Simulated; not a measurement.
# NiI2: how far a computed U hangs on its recipe

Aim: a Hubbard U for Ni in NiI2 from linear response, and how it converges.

Method: functionals named at each step; plane waves, U on orthogonalised atomic orbitals unless named otherwise, collinear spin, no spin–orbit coupling.

This is a report of a sequence of runs, with most program output left out.

The database entry behind the starting cell differs from later determinations by our own check (an axis about 0.9 % short against later determinations), so it need not match the best structure at ambient conditions.

### Step 1. The structure

The structure is trigonal, space group R-3m (No. 166). The conventional cell has a = 3.892 Å, b = 3.892 Å, c = 19.634 Å, α = 90.00°, β = 90.00°, γ = 120.00°. Nearest to Ni lie 6 I at 2.78 Å. I has 3 Ni at 2.78 Å nearest. Farther neighbours and most contacts between anions are not listed.

### Step 2. The magnetic state

The response depends on the magnetic state, so a state is chosen first, with a typed U.

2 starts were run under PBE with U = 6.12 eV on Ni d, ortho-atomic projectors; the lowest per atom is taken, and its run is shown. Energies are taken at zero occupation width.

input.yaml

```yaml
crystal:
  lattice:
    - [1.946, 1.123523624, 6.544666667]
    - [-1.946, 1.123523624, 6.544666667]
    - [0.0, -4.494094496, 13.089333334]
  atoms:
    - { symbol: Ni, position: [0.0, 0.0, 0.0], spin: 2.0 }
    - { symbol: Ni, position: [0.0, 0.0, 0.5], spin: -2.0 }
    - { symbol: I, position: [0.25, 0.25, 0.125] }
    - { symbol: I, position: [0.25, 0.25, 0.625] }
    - { symbol: I, position: [0.75, 0.75, 0.375] }
    - { symbol: I, position: [0.75, 0.75, 0.875] }
magnetization:
  spin_polarized: true
kpoints:
  mp_grid: { grid: [8, 8, 4] }
hamiltonian:
  xc: pbe
  hubbard:
    sites: [{ species: Ni, l: d, u_eff: 6.12 }]
    projectors: ortho-atomic
scf:
  occupations: { method: fermi_dirac, width: 0.05 }
output:
  eigenvalues: true
  write_density: true
  write_potential: true
  elf: true
  volumetric_format: npy
```

Started as:

```sh
> dft run input.yaml --threads 4 --pin off --max-ram 8192MiB --backend cpu --events-out ev --progress --plain --runs-dir out
```

Wall time 3.2 min (4 threads of Arm Neoverse V2, shared host); peak memory 6.5 GiB; 13 min of CPU time.

| start | atoms | final state | energy (meV an atom) |
| --- | --- | --- | --- |
| parallel + | 3 | ferromagnetic | 0.3 |
| compensated q=(0,0,1/2) +− | 6 | antiferromagnetic | 0.0 |

Spin moment in the sphere by atom:

| atom | spin moment in the sphere (μB) |
| --- | --- |
| Ni1 | 1.53 |
| Ni2 | -1.53 |
| I3 | 0.05 |
| I4 | -0.05 |
| I5 | -0.05 |
| I6 | 0.05 |

Spin density of the compensated q=(0,0,1/2) +− start:

Spin density in the ac plane at fractional y = 0.000, with atoms of Ni within 0.2 Å of it.

Ten even steps from '0' (-3.7 e/Å³) to '9' (3.7 e/Å³), each cell a mean:
```
8865545555555544455
5555554555555544445
4555554455555555444
4445554445555555544
4455444444555555554
4444554444555455555
5444444445555544555
5544444444555555445
5554444444455444445
5555444444445444444
4555554444444544433
0444544444444454430
1134454444444455544
4444445444444455554
5444445544444444555
5554445554444444455
5544555555444444445
5555445555444544444
4555555554444455444
4455555555444444554
4445555555544555554
4444555555554555555
5444445555555455566
9555455555555545569
```
Columns run along a (6.9 Å), rows up along c (13.8 Å). Atoms in or near the plane, at fractional coordinates: Ni at (0.00, 0.00), Ni at (0.00, 0.50).

### Step 3. PBE

A run without U, to see what the plain functional makes of this start.

input.yaml, the sections that differ from step 2:

```yaml
crystal:
  lattice:
    - [1.946, 1.123523624, 6.544666667]
    - [-1.946, 1.123523624, 6.544666667]
    - [0.0, -4.494094496, 13.089333334]
  atoms:
    - { symbol: Ni, position: [0.0, 0.0, 0.0], spin: 1.7 }
    - { symbol: Ni, position: [0.0, 0.0, 0.5], spin: -1.7 }
    - { symbol: I, position: [0.25, 0.25, 0.125] }
    - { symbol: I, position: [0.25, 0.25, 0.625] }
    - { symbol: I, position: [0.75, 0.75, 0.375] }
    - { symbol: I, position: [0.75, 0.75, 0.875] }
hamiltonian:
  xc: pbe
output:
  eigenvalues: true
# magnetization, kpoints, scf: as in step 2
```

The job ended after 21 s (4 threads; peak memory 1.4 GiB).

Read from the output:

```
magnetization  : 0 μB
final state    : antiferromagnetic
largest moment : 1.245 μB
```

### Step 4. Another input

The input is changed on purpose, to see how the run answers a poor choice.

input.yaml, as its differences from that of step 3:

```diff
@@ -6,3 +6,3 @@
   atoms:
-    - { symbol: Ni, position: [0.0, 0.0, 0.0], spin: 1.7 }
+    - { symbol: NIx, position: [0.0, 0.0, 0.0], spin: 1.7 }
     - { symbol: Ni, position: [0.0, 0.0, 0.5], spin: -1.7 }
@@ -20,2 +20,3 @@
   occupations: { method: fermi_dirac, width: 0.05 }
+  max_iter: 60
 output:
```

Wall time 0.02 s (4 threads); peak memory 0.02 GiB.

The program refused the input before any cycle.

The program's message: “Error: YAML parse error: error: line 7 column 17: `NIx` is not an element symbol (H … Og, case-exact)”

The change that led to it: crystal.atoms[0].symbol = "NIx".

### Step 5. PBE, one cell

The cheapest recipe shifts the site in the one cell.

input.yaml, as its differences from that of step 4:

```diff
@@ -6,3 +6,3 @@
   atoms:
-    - { symbol: NIx, position: [0.0, 0.0, 0.0], spin: 1.7 }
+    - { symbol: Ni, position: [0.0, 0.0, 0.0], spin: 1.7 }
     - { symbol: Ni, position: [0.0, 0.0, 0.5], spin: -1.7 }
@@ -15,8 +15,10 @@
 kpoints:
-  mp_grid: { grid: [8, 8, 4] }
+  mp_grid: { grid: [5, 5, 3] }
 hamiltonian:
   xc: pbe
+  hubbard:
+    sites: [{ species: Ni, l: d, u_eff: linear-response }]
+    projectors: ortho-atomic
 scf:
   occupations: { method: fermi_dirac, width: 0.05 }
-  max_iter: 60
 output:
```

The job ended after 89 s (4 threads; peak memory 2.4 GiB).

Bare and screened response, and U:

| site | electrons | χ₀ (1/eV) | χ (1/eV) | U (eV) |
| --- | --- | --- | --- | --- |
| Ni1 | 8.711 | -0.4264 | -0.1282 | 5.45 |
| Ni2 | 8.711 | -0.4264 | -0.1282 | 5.45 |

For Ni1 the on-site elements alone give 1/χ₀ − 1/χ = 5.46 eV, the inverses of the full matrices 5.41 eV, and the program reports 5.45 eV, after an interpolation towards a dense mesh that it makes on unshifted meshes and on single cells of several shells. The state, moments and gap printed next belong to the closing SCF at this U.

Read from the output:

| Item | Value |
| --- | --- |
| magnetization | 0 μB |
| final state | antiferromagnetic |
| largest moment | 1.494 μB |

U on Ni is 5.45 eV. All images of the site are shifted together here, so the value is not converged.

### Step 6. PBE, q-mesh 2×2×1

A mesh of wavevectors stands for a supercell in which the shifted site is farther from its images.

input.yaml, as its differences from that of step 5:

```diff
@@ -15,3 +15,3 @@
 kpoints:
-  mp_grid: { grid: [5, 5, 3] }
+  mp_grid: { grid: [6, 6, 3] }
 hamiltonian:
@@ -21,2 +21,3 @@
     projectors: ortho-atomic
+    lr: { qmesh: [2, 2, 1] }
 scf:
```

Run time: 6.6 min. Hardware: 4 threads; peak memory 3.3 GiB; 26 min of CPU time.

The response of each shell:

| site | electrons | χ₀ (1/eV) | χ (1/eV) | U (eV) |
| --- | --- | --- | --- | --- |
| Ni1 | 8.711 | -0.4542 | -0.1281 | 5.60 |
| Ni2 | 8.711 | -0.4542 | -0.1281 | 5.60 |

For Ni1 the on-site elements alone give 1/χ₀ − 1/χ = 5.61 eV, the inverses of the full matrices 5.59 eV, and the program reports 5.60 eV, after an interpolation towards a dense mesh that it makes on unshifted meshes and on single cells of several shells. The state, moments and gap printed next belong to the closing SCF at this U.

This step gave:

* magnetization: 0 μB
* final state: antiferromagnetic
* largest moment: 1.503 μB

U on Ni is 5.60 eV here against 5.45 eV (+3 %) in the run that differs in the way the response is sampled and in its k-mesh (PBE, one cell), at 4.5 times its CPU time.

### Step 7. PBE, shifted q-mesh 2×2×1

A mesh of wavevectors stands for a supercell in which the shifted site is farther from its images; shifted off q = 0, it leaves out the wavevector at which all images move together.

input.yaml, as its differences from that of step 6:

```diff
@@ -15,3 +15,3 @@
 kpoints:
-  mp_grid: { grid: [6, 6, 3] }
+  mp_grid: { grid: [8, 8, 4] }
 hamiltonian:
@@ -21,3 +21,3 @@
     projectors: ortho-atomic
-    lr: { qmesh: [2, 2, 1] }
+    lr: { qmesh: [2, 2, 1], qmesh_shift: [0.5, 0.5, 0.5] }
 scf:
```

Elapsed: 9.4 min, on 4 threads; peak memory 5.6 GiB.

The run was stopped unfinished when the time set aside for it ran out, so what it printed is not taken as a result.

### Step 8. PBE, one cell, self-consistent

The one-shot value comes from a state without U, which may be far from the corrected one. Cycling feeds each U back until it stands.

input.yaml, as its differences from that of step 7:

```diff
@@ -15,3 +15,3 @@
 kpoints:
-  mp_grid: { grid: [8, 8, 4] }
+  mp_grid: { grid: [5, 5, 3] }
 hamiltonian:
@@ -19,5 +19,5 @@
   hubbard:
-    sites: [{ species: Ni, l: d, u_eff: linear-response }]
+    sites: [{ species: Ni, l: d, u_eff: self-consistent }]
     projectors: ortho-atomic
-    lr: { qmesh: [2, 2, 1], qmesh_shift: [0.5, 0.5, 0.5] }
+    lr: { max_cycles: 12 }
 scf:
```

Wall time 2.2 min (4 threads); peak memory 2.4 GiB; 8.8 min of CPU time.

U by cycle:

| cycle | U put in (eV) | largest change (eV) |
| --- | --- | --- |
| 1 | 0 | 5.4 |
| 2 | 5.45 | 0.40 |
| 3 | 5.05 | 0.037 |
| 4 | 5.08 | 0.0047 |

Site by site:

| site | electrons | χ₀ (1/eV) | χ (1/eV) | U (eV) |
| --- | --- | --- | --- | --- |
| Ni1 | 8.542 | -0.2773 | -0.1151 | 5.08 |
| Ni2 | 8.542 | -0.2773 | -0.1151 | 5.08 |

For Ni1 the on-site elements alone give 1/χ₀ − 1/χ = 5.08 eV, the inverses of the full matrices 5.08 eV, and the program reports 5.08 eV. The state, moments and gap printed next belong to the closing SCF at this U.

This step gave:

| Quantity | Value |
| --- | --- |
| magnetization | 0 μB |
| final state | antiferromagnetic |
| largest moment | 1.476 μB |

U on Ni is 5.08 eV here against 5.45 eV (-7 %) in the run that differs in self-consistency alone (PBE, one cell), at 1.5 times its CPU time. Both come from one cell, whose images are shifted too.

### Step 9. All values together

3 further runs (PBE, q-mesh 2×2×1, with V, PBE, q-mesh 2×2×1, with ligand U and PBE, q-mesh 2×2×1) did not converge, ran out of time or were refused, and are not shown.

| run | k-mesh | state of the response | U(Ni) (eV) | largest moment at that U (μB) | CPU time |
| --- | --- | --- | --- | --- | --- |
| PBE | 8×8×4 | - | 0 | 1.25 | 83 s |
| PBE, one cell | 5×5×3 | chosen order | 5.45 | 1.49 | 5.8 min |
| PBE, q-mesh 2×2×1 | 6×6×3 | chosen order | 5.60 | 1.50 | 26 min |
| PBE, one cell, self-consistent | 5×5×3 | chosen order | 5.08 | 1.48 | 8.8 min |

### Step 10. Results

| Item | Value |
| --- | --- |
| U(Ni), one-shot value on the finest mesh | 5.60 eV |
| U(Ni), self-consistent (one cell) | 5.08 eV |
| range of U(Ni) over these recipes | 5.08 to 5.60 eV |

**Reading.** Linear response puts U for Ni in NiI2 at 5.6 eV (PBE, q-mesh 2×2×1), and the recipes tried spread from 5.1 to 5.6 eV. The cheapest one-shot value (PBE, one cell) is 5.45 eV and that on the finest mesh (PBE, q-mesh 2×2×1) 5.60 eV, -3 % apart, at 4.5 times the CPU time. Iterating U to self-consistency took 4 cycles and ends at 5.08 eV, against 5.45 eV in one shot on the same sampling. The magnetic states on which the responses were measured: chosen order; 2 starts finished among the 2 run to choose the order.

1 further run of the session is left out of this account and of its counts and ranges: runs hit by known faults of a program or its files, repeats, responses too ill-conditioned to give a U, cells squeezed past sense, harmless faults, or fits whose shells could not be counted again from the structure.

[Logs and program files are shortened in this print: banners, set-up blocks, solver, clock and traceback lines can be left out without a mark of their own.]

[Logs are printed without paths, hosts, clocks, repeated set-up lines and the standing remarks that a program may print on its own settings, such as how far it seeks lower states.]

[Hosts, paths, dates, database ids (printed as entryN), source tags and the programs' standing remarks are cut or masked in the printed files.]

[Where a cell is said to come from a database of computed structures, the database is the Materials Project.]
